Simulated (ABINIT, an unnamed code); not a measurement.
Planning a run of ABINIT 10.8.3 on BaO (Fm-3m). The input:

```
acell 3*1.0 Angstrom
rprim 
  -0.000000000000 2.750000000000 2.750000000000
  2.750000000000 -0.000000000000 2.750000000000
  2.750000000000 2.750000000000 -0.000000000000
ntypat 2
znucl 56 8
natom 2
typat 1 2
xred 
  0.000000000000 0.000000000000 0.000000000000
  0.500000000000 0.500000000000 0.500000000000
pp_dirpath "pseudos"
pseudos "Ba.upf, O.upf"
ecut 36
ngkpt 8 8 8
nshiftk 1
shiftk 0.11 0.21 0.31
kptopt 3
chksymbreak 0
iscf -2
irdden 1
istwfk *1
nband 22
nbdbuf 4
tolwfr 1e-09
nstep 60
prtvol 0
indata_prefix "in"
outdata_prefix "out"
tmpdata_prefix "tmp"
```

The database entry behind the starting cell differs from later determinations by our own check (about 0.7 % short), so it need not match the best structure at ambient conditions.

```sh
OMP_NUM_THREADS=1 mpirun -n 8 abinit run.abi > log
```

Q: How long will it take on 8 MPI ranks of Intel Xeon Platinum 8259CL at 2.50GHz (Skylake/Cascade Lake), shared host, and how much memory?

It took 1.8 min; on shared hardware allow 55 s to 3.7 min. Peak host memory was 1.0 GiB.

[Paths, hosts, dates, memory and timing lines, banners, echoed tables and standing remarks are left out of the program output.]

[Logs are printed without paths, hosts, clocks, repeated set-up lines and the standing remarks that a program may print on its own settings, such as how far it seeks lower states.]

[Runs of the session that timed out or met a known fault of the program may be left out.]

[Hosts, paths, dates, database ids (printed as entryN), source tags and the programs' standing remarks are cut or masked in the printed files.]

[G0W0 gaps are taken among the corrected bands and points alone; a level outside them can change the order at an edge.]

[Where the unnamed code stands beside ABINIT at settings called matched, ABINIT's density can come from a denser mesh and the files from another edition; pairs whose starting gaps differed by over 0.03 eV were left out, so agreement reads better than it is.]
